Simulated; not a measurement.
# Direct or indirect: SnS2 (P-3m1)

Space group P-3m1 (No. 164). a = 3.639 Å, b = 3.639 Å, c = 5.868 Å, α = 90.00°, β = 90.00°, γ = 120.00°
| atom | site | symmetry | x | y | z |
| --- | --- | --- | --- | --- | --- |
| Sn | 1a | -3m. | 0.0000 | 0.0000 | 0.0000 |
| S | 2d | 3m. | 0.6667 | 0.3333 | 0.7500 |

Method: PBE, independent particles, without spin-orbit coupling, line width 0.1 eV (Gaussian). The band structure gives a fundamental gap of 1.42 eV. The spectrum of vertical transitions near the edge:

```csv
E (eV),"Im ε, E ∥ xy","Im ε, E ∥ z"
0.96,0.00,0.00
1.08,0.00,0.00
1.20,0.00,0.00
1.32,0.00,0.00
1.44,0.00,0.00
1.56,0.00,0.00
1.68,0.00,0.00
1.80,0.02,0.01
1.92,0.35,0.36
2.04,0.89,2.00
2.16,1.23,4.63
2.28,1.60,6.23
2.40,2.04,6.81
2.52,2.59,7.03
2.64,3.30,6.85
2.76,3.90,6.49
2.88,4.70,6.47
3.00,5.30,6.07
3.12,5.04,4.89
```

Problem. Is the gap direct or indirect, and about where do vertical transitions set in?

Solution. Indirect, by the band path, whose least direct gap is 1.95 eV. The curves fit this: they stay near zero above 1.42 eV and rise only from about 1.9 eV, though a forbidden direct transition would look alike. Lines are broadened by 0.1 eV, which spreads the edge, and phonons, which would give weak absorption from the fundamental gap up, are left out.

What the underlying runs cost (PBE, SnS2, 3 atoms, k-mesh 7×7×4, cutoff 420 eV), all on 4 threads of Arm Neoverse V1, shared host:

| run | dense mesh | wall time |
| --- | --- | --- |
| SCF and bands | – | 1.2 s |
| SCF and optical response | 9×9×5 | 50 s |

[Logs are printed without paths, hosts, clocks, repeated set-up lines and the standing remarks that a program may print on its own settings, such as how far it seeks lower states.]
